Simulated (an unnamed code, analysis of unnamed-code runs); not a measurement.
# Charge state +1 of Mo_Na in Na2MoO4 (Fd-3m), part 2 of 2

Aim: the structure, spin and electronic states of Mo_Na in Na2MoO4 (Fd-3m) with charge +1. The model is a cell of 56 host atoms with 1 Na taken out and 1 Mo put in.

unnamed code; plane-wave PAW DFT, PBEsol; relaxation and single points of a defect supercell at fixed charge in a uniform background.

So far: Set-up; Geometry, PBEsol.

### 3. Single point on the relaxed structure

Level of this step: plane-wave PAW DFT, PBEsol; single point of a charged defect supercell on the structure relaxed with PBEsol; PAW set soft_1 (unnamed code).

This run also reports how far each state near the gap is spread, and the spin density at the nuclei.

qp1_M2.point/input.yaml reads:

```yaml
crystal:
  checkpoint: "../qp1_M2.relax_smeared.run"
  host: checkpoint
total_charge: 1
basis:
  ecutwfc: 420
  xc_grid: 2
hamiltonian:
  xc: pbesol
  pseudopotentials: { kind: paw, paw: { folder: soft_1 }, xc_functional: pbe }
kpoints:
  mp_grid: { grid: [1, 1, 1] }
magnetization:
  spin_polarized: true
  initial_magnetization: 2
  spin_locking: { lock_magnetization: hard }
scf:
  occupations: { method: fermi_dirac, width: 0.01 }
  max_iter: 100
output:
  forces: true
  eigenvalues: true
  charged_corrections:
    epsilon: 2.94
    static_epsilon: 6.43
    defect_position: [0.375, 0.625, 0.875]
  eigenstates: { localisation: true }
  populations: true
  efg: {}
  band_densities: [{ bands: [v1, v1] }, { bands: [c1, c1] }]
  write_density: true
  write_potential: true
  volumetric_format: npy
  elf: true
checkpoint:
  read: "../qp1_M2.relax_smeared.run"
  write: "../qp1_M2.point.run"
  compress: false
  write_wavefunctions: false
  write_every: 100000
```

Started as:

```
dft run input.yaml --threads 4 --pin off --max-ram 11304MiB --backend cpu --events-out ev --progress --plain --runs-dir out
```

Numbers of over 12 decimals in the logs are rounded to 6 here.

Log:

```text
[...]
crystal.checkpoint: the structure is that of <dir>, a `relax` run, at its step 6: its result, under pbesol at a charge of 1 e; 56 atoms read, 0 with a starting moment; crystal.structure_sha256 for this input is
Mo: output.efg is read without spin–orbit coupling, which moves field gradients at and beside such atoms by some per cent and up to a factor of two; PAW files take it under magnetization.noncollinear and magnetization.spin_orbit
[...]
Crystal: 56 atoms, lattice volume = 750.087 Å³
Basis set: ecut = 420 eV, 14771 PW (Γ), exchange–correlation on 128×128×128 points (8 copies of the dense FFT grid, shifted against one another)
Bands: 283, of which v1, the nominal top of the filled ones, is band 226 counted from 1 (225 counted from 0)
Symmetry: 1 space group operations
[...]
k-points: 1
[...]
Stability of the state it starts from, as read at its close in the collinear treatment: not read negative (Ritz values of 1 − χ₀K, real part plus size of imaginary part, from 0.53 to 1.1, by its mixing steps under no symmetry); [...]
Starting moments: Σ|m| = 2 μB on 56 of 56 sites; this step starts from the density that it was given
[...]
SCF iter   1: F=—  HF=-84200.990059 eV  |F-HF|=—  |Δ(HF+E_count)|=         —  Δρ=1.56e-6 (↑1.26e-6 ↓1.56e-6)  dr2=7.52e-8  dr2_m=1.74e-9  M=2.000 μB ∫|m|=2.247 μB  β_m=0.30  ethr=5.26e-11  ⟨swp⟩=3.5  Hψ=903  notcnv=0
[...]
SCF iter   2: F=-84200.990059 eV  HF=-84200.990059 eV  |F-HF|=9.75e-10  |Δ(HF+E_count)|=   9.91e-9  Δρ=8.12e-7 (↑4.15e-7 ↓8.12e-7)  dr2=6.63e-9  dr2_m=1.04e-9  M=2.000 μB ∫|m|=2.247 μB  ethr=1.66e-11  ⟨swp⟩=6.5  Hψ=2558  notcnv=0
SCF 1 converged in 2 iterations: F = -84200.990059 eV  dr2 = 6.63e-9
[...]
SCF converged after 2 iterations
[...]
Magnetization: 2.0000 μB (227.0000 up, 225.0000 down)
Absolute magnetization: 2.2616 μB (∫|ρ↑−ρ↓|, with the PAW one-centre terms)
[...]
Per-site moments (μB) at R_I (Å): [(0.000236598, 0.979933), (-9.401252649651687e-5, 0.968567), (0.000236508, 0.979929), [... 53 left out ...]
Free energy (F): -84200.990059 eV
[...]
Internal energy: -84200.990051 eV  (E = F + TS)
E sigma→0 (E₀):  -84200.990055 eV
Entropy (-TS):   -0.000008 eV (-0.000 meV/atom)
Fermi energy:    8.177454 (↑ 8.111193, ↓ 8.177454) eV
[...]
--- Forces (eV/Å), atoms counted from 1 ---
  atom   1  Na     0.00015567     0.00003878    -0.00049611
  atom   2  Na    -0.00040516    -0.00009888     0.00054639
  [... 1 atom left out ...]
  atom   4  Na     0.00018043     0.00030156     0.00050191
  [... 1 atom left out ...]
  atom   6  Na     0.00030723    -0.00000560     0.00103052
  [... 2 atoms left out ...]
  atom   9  Na    -0.00022775    -0.00001809    -0.00021847
  [... 4 atoms left out ...]
  atom  14  Mo    -0.00177498    -0.00074716     0.00095052
  [... 10 atoms left out ...]
  atom  25  O      0.00049795    -0.00031760    -0.00024628
  [... 4 atoms left out ...]
  atom  30  O     -0.00064350    -0.00045996     0.00085634
  [... 3 atoms left out ...]
  atom  34  O      0.00132377     0.00178491    -0.00193805
  [... 9 atoms left out ...]
  atom  44  O      0.00000071    -0.00141750     0.00131929
  [... 5 atoms left out ...]
  atom  50  O      0.00026338     0.00055381     0.00107659
  [... 3 atoms left out ...]
  atom  54  O      0.00003051     0.00068219    -0.00131368
  [... 2 atoms left out ...]
  max |Σ_I F_I| component: 5.89e-5 eV/Å
--- PAW observables at the nuclei: V_zz in 10²¹ V/m², potentials from the cell's mean, atoms counted from 1 ---
  [... 6 lines on atoms farther from the defect left out ...]
  atom   4  Na V_zz =    +0.629912   η = 0.8414   by run symmetry: allowed
            electrostatic potential = -979.108701 V   contact ρ = 5894.918014 e/Å³   contact ρ_s (e/Å³): all electrons -0.006783, valence -0.006780
  [... 2 lines on atoms farther from the defect left out ...]
  atom   6  Na V_zz =    +0.630617   η = 0.8409   by run symmetry: allowed
[...]
atom   9  Na V_zz =    +0.630501   η = 0.8386   by run symmetry: allowed
[...]
atom  14  Mo V_zz =    -4.763342   η = 0.0316   by run symmetry: allowed
[...]
atom  25  O  V_zz =    +4.201924   η = 0.1383   by run symmetry: allowed
[...]
atom  30  O  V_zz =    +4.202780   η = 0.1379   by run symmetry: allowed
[...]
atom  34  O  V_zz =    +4.201391   η = 0.1374   by run symmetry: allowed
[...]
atom  44  O  V_zz =    +4.201875   η = 0.1375   by run symmetry: allowed
[...]
atom  50  O  V_zz =    +4.201804   η = 0.1385   by run symmetry: allowed
[...]
atom  54  O  V_zz =    +4.202829   η = 0.1375   by run symmetry: allowed
[...]
--- Charged-cell corrections in eV (Makov–Payne, q = +1.000 e, ε = 2.940 of the electrons, 6.430 with the ions) ---
[...]
E_corr1          = +0.764731  (monopole, q²α_M/2εL)
  F Makov-Payne    = n/a  (the rows are of the electrons' constant alone; dft place-levels tells what screens the charge)
[...]
--- Band table (eV) ---
[...]
--- Löwdin populations: 56 sites ---
  site symbol       q [e]    m [muB]
     0     Na      8.2619     0.0001
     1     Na      8.2535     0.0006
  [... 1 atom left out ...]
     3     Na      8.2535     0.0006
  [... 1 atom left out ...]
     5     Na      8.2535     0.0006
  [... 2 atoms left out ...]
     8     Na      8.2535     0.0006
  [... 4 atoms left out ...]
    13     Mo     13.0549     1.5721
  [... 10 atoms left out ...]
    24      O      6.6609    -0.0031
  [... 4 atoms left out ...]
    29      O      6.6607    -0.0031
  [... 3 atoms left out ...]
    33      O      6.6606    -0.0031
  [... 9 atoms left out ...]
    43      O      6.6606    -0.0031
  [... 5 atoms left out ...]
    49      O      6.6609    -0.0031
  [... 3 atoms left out ...]
    53      O      6.6607    -0.0031
  [... 2 atoms left out ...]
  spilling = 0.004616 (of n_electrons = 452.000000)
--- Band densities, each state counted as filled ---
  window                                       electrons  max residual (eV)  cut levels
  bands: [v1, v1]                    1.000000 + 1.000000             3.8e-5           2
  bands: [c1, c1]                    1.000000 + 1.000000             3.8e-5           1
```

The job ended after 16 s (4 threads of Arm Neoverse V1, shared host; peak memory 1.4 GiB).

States next to the filling edge at the first k-point, on the run's own zero (eigenstates.tsv). The participation number counts the atoms that a state is spread over, of 56; bands count from 0.

```
spin  band  energy (eV)  occupation  participation  largest share on  share
down   219        4.401        1.00           21.9               O31   0.07
down   220        4.415        1.00           23.4               O27   0.07
down   221        4.419        1.00           19.1               O47   0.11
down   222        4.419        1.00           19.1               O47   0.11
down   223        4.438        1.00           26.3               O31   0.04
down   224        8.074        1.00            4.4              Mo14   0.46
down   225        8.288        0.00            8.7              Mo14   0.29
down   226        8.288        0.00            8.7              Mo14   0.29
down   227        8.756        0.00           13.5              Mo19   0.14
down   228        8.757        0.00           13.6              Mo24   0.15
down   229        8.819        0.00           13.3              Mo19   0.16
  up   221        4.413        1.00           18.7               O47   0.11
  up   222        4.413        1.00           18.7               O47   0.11
  up   223        4.427        1.00           22.0               O31   0.07
  up   224        7.396        1.00            3.3              Mo14   0.54
  up   225        7.396        1.00            3.3              Mo14   0.54
  up   226        7.584        1.00            3.1              Mo14   0.56
  up   227        8.645        0.00           12.3              Mo19   0.15
  up   228        8.646        0.00           12.4              Mo18   0.15
  up   229        8.759        0.00           12.2              Mo19   0.17
  up   230        8.760        0.00           12.3              Mo18   0.16
  up   231        8.880        0.00           17.8              Mo21   0.09
```

Under PBEsol at the zone centre alone, the highest filled state is spin down, spread over 4 of 56 atoms, and the lowest empty one, 0.21 eV above it, is spin down, spread over 9 of 56 atoms.

Löwdin populations of the atoms near the centre, and their excess over far atoms of the same element, which can also hold differences between inequivalent host sites (the log counts sites from 0):

```
atom  distance from the centre (Å)  electrons  excess
Mo14                          0.00     13.055   0.653
 O54                          2.10      6.661  -0.022
 O34                          2.10      6.661  -0.022
 O50                          2.10      6.661  -0.022
 O25                          2.10      6.661  -0.022
 O44                          2.10      6.661  -0.022
 O30                          2.10      6.661  -0.022
 Na6                          3.24      8.253  -0.007
```

The largest moments in the atoms' spheres: Mo14 0.95, Mo19 0.02, Mo21 0.02, Mo24 0.02, Mo20 0.02, Mo22 0.02 μB.

Isotropic hyperfine couplings from the contact spin densities (Fermi contact term with core polarisation, no dipolar part), the largest:

```csv
atom,isotope,distance from the centre (Å),contact spin density (e/Å³),A (MHz)
Mo14,95Mo,0.00,-3.01,65.2
O34,17O,2.10,-0.0571,2.6
O44,17O,2.10,-0.0571,2.6
O25,17O,2.10,-0.0570,2.6
O30,17O,2.10,-0.0570,2.6
O54,17O,2.10,-0.0570,2.6
O50,17O,2.10,-0.0570,2.6
Na6,23Na,3.24,-0.00695,-0.6
Na7,23Na,3.24,-0.00694,-0.6
Na9,23Na,3.24,-0.00695,-0.6
```

Spin density in the ac plane at fractional y = 0.625, through the centre, with atoms of Na and Mo and O within 0.45 Å of it.

Ten even steps from '_' (-0.03 e/Å³) to '@' (0.40 e/Å³), each cell a mean:
```
____________..::::..----..________________________
____________..--##**%%**::________________________
______________::##@@%%--..________________________
____________..--%%%%%%==..________________________
____________..==**--====..________________________
____________....::......__________________________
__________________________________________________
__________________________________________________
__________________________________________________
__________________________________________________
__________________________________________________
__________________________________________________
__________________________________________________
__________________________________________________
__________________________________________________
__________________________________________________
__________________________________________________
__________________________________________________
__________________________________________________
__________________________________________________
__________________________________________________
____________________________________________..____
__________________________________________________
____________________....__________________________
```
Columns run along a (9.1 Å), rows up along c (9.1 Å). Atoms in or near the plane, at fractional coordinates: Na at (0.12, 0.62), Na at (0.63, 0.13), Mo at (0.38, 0.87), Na at (0.88, 0.37), O at (0.39, 0.64), O at (0.90, 0.11), O at (0.15, 0.89), O at (0.61, 0.39), O at (0.14, 0.35), O at (0.61, 0.86), O at (0.36, 0.10), O at (0.86, 0.64).

Electrostatic potential energy in the ac plane at fractional y = 0.625, through the centre, with atoms of Na and Mo and O within 0.45 Å of it. With pseudopotentials it is smooth inside the atoms' cores, unlike the true potential.

Ten even steps from '0' (-54 eV) to '9' (11 eV), each cell a mean:
```
8887899865579999999999998
8863478510148976899999999
9952358400027743489999999
9974578400037732489999999
9999999742368965688899999
9999999987789999988889999
9988899987789999988887899
9842589963369999999843489
9600179963259999999842379
9610289985479999999964589
9865799999888899999999999
9999999999988889999999999
9999999999988877899998899
9997799999999743489973269
9963369999999732489940028
9952269999999964699961048
9975578899999999999986689
9999888899999999999999999
9999988899999998899999999
9999988877899962269998779
9999999733599830048995348
9999999732499840059984237
8899999854799986689997458
8899999988899999999999988
```
Columns run along a (9.1 Å; values clipped at the 3rd and 97th percentile), rows up along c (9.1 Å). Atoms in or near the plane, at fractional coordinates: Na at (0.12, 0.62), Na at (0.63, 0.13), Mo at (0.38, 0.87), Na at (0.88, 0.37), O at (0.39, 0.64), O at (0.90, 0.11), O at (0.15, 0.89), O at (0.61, 0.39), O at (0.14, 0.35), O at (0.61, 0.86), O at (0.36, 0.10), O at (0.86, 0.64).

ELF in the ac plane at fractional y = 0.625, through the centre, with atoms of Na and Mo and O within 0.45 Å of it. It is the smooth field of the valence electrons, not physical close to the nuclei.

Ten even steps from '0' (0.01) to '9' (0.83), each cell a mean:
```
1279961133331256530012321
1598893487861599973000000
3796793475761887994000000
3799982487862886883000000
1478851366641699951111100
0012211122221267521135530
0012100368872012111479973
0366510698896100002787995
0554630797697200014885895
0465630699985100003899994
0155400378742111100489872
0000000023211235520012110
0245641000002589972001210
1699985100014887993046651
1898897200016986993065462
1896696200015899993056561
1799973100002688861024530
0378631111100122110000000
0023211245530012210035553
3000002589971056650279998
6100015988982164461399889
5100016976982165560399679
2101003899961024520389997
1124410355321000000157863
```
Columns run along a (9.1 Å), rows up along c (9.1 Å). Atoms in or near the plane, at fractional coordinates: Na at (0.12, 0.62), Na at (0.63, 0.13), Mo at (0.38, 0.87), Na at (0.88, 0.37), O at (0.39, 0.64), O at (0.90, 0.11), O at (0.15, 0.89), O at (0.61, 0.39), O at (0.14, 0.35), O at (0.61, 0.86), O at (0.36, 0.10), O at (0.86, 0.64).

From the caveats of place-levels on the PBEsol run of this state at the zone centre alone, each cut to its opening words:

- charge +1 (2 μB): it parts from the run at its places by a charge that spreads by about 1.6 Å along one vector (1.6 Å or more is wide), by the spins about the atoms, where the [...]
- charge +1 (2 μB): its only k-point is the zone centre, where a defect's energies can be off by tenths of an eV or more
- charge +1 (2 μB): its alignment with the host at atomic sites is doubtful: the mean over the far sites moves by +0.0585 eV from their farther parts to their nearer, more than [...]
- charge +1 (2 μB): flagged: stability check not made

### 4. Outcome

```yaml
charge: +1
total_moment: 2.00 μB, locked in the input
energy_gained_in_the_first_finished_relaxation_of_this_state_as_set_up: 3.93 eV, from the randomly displaced start
largest_displacement_from_the_ideal_sites: 0.30 Å
neighbours_of_mo14: O 2.10, O 2.10, O 2.10, O 2.10, O 2.10, O 2.10 Å
move_of_mo14_off_its_site: 0.00 Å
highest_filled_state_at_the_first_k_point: spin down, spread over 4 of 56 atoms
lowest_empty_state_at_the_first_k_point: 0.21 eV above it, spin down, spread over 9 of 56 atoms
```

What this shows: At charge +1 the cell relaxes by 3.93 eV from its start (a figure that depends in part on that start) in its first finished relaxation; after the last one (PBEsol) atoms stand up to 0.30 Å from the ideal sites; at the first k-point the highest filled state is spread over 4 of 56 atoms and the lowest empty one lies 0.21 eV above it. place-levels (PBEsol) holds charge +1 at 2 μB (lowest) and 0 μB (0.46 eV over the lowest), and puts (+2/+1) at 2.45 eV above the valence top, with a gap of 4.45 eV. The energy fell by 3.933 eV from the randomly displaced start; against the sites as typed, O34 ends farthest off, by 0.30 Å, once the mean shift is taken out. Against a neutral run at the same places, place-levels reads the difference in charge as wide (1.65 Å where it is widest against the cell, wide from 1.57 Å); the carrier so read can be that of either run. Keep in mind: sampling at the zone centre alone can move energies of charged and open-shell states by tenths of an eV or more in cells of this size; PBEsol makes the gap too small and tends to spread out bound carriers.

[Logs are printed without paths, hosts, clocks, repeated set-up lines and the standing remarks that a program may print on its own settings, such as how far it seeks lower states.]

[Hosts, paths, dates, database ids (printed as entryN), source tags and the programs' standing remarks are cut or masked in the printed files.]

[A defect's name tells the site on which it was built; relaxed atoms can leave that site.]

[For some hosts the program warned that the k-mesh of the response run may be too coarse for force constants and the static dielectric constant; such warnings are not shown here.]
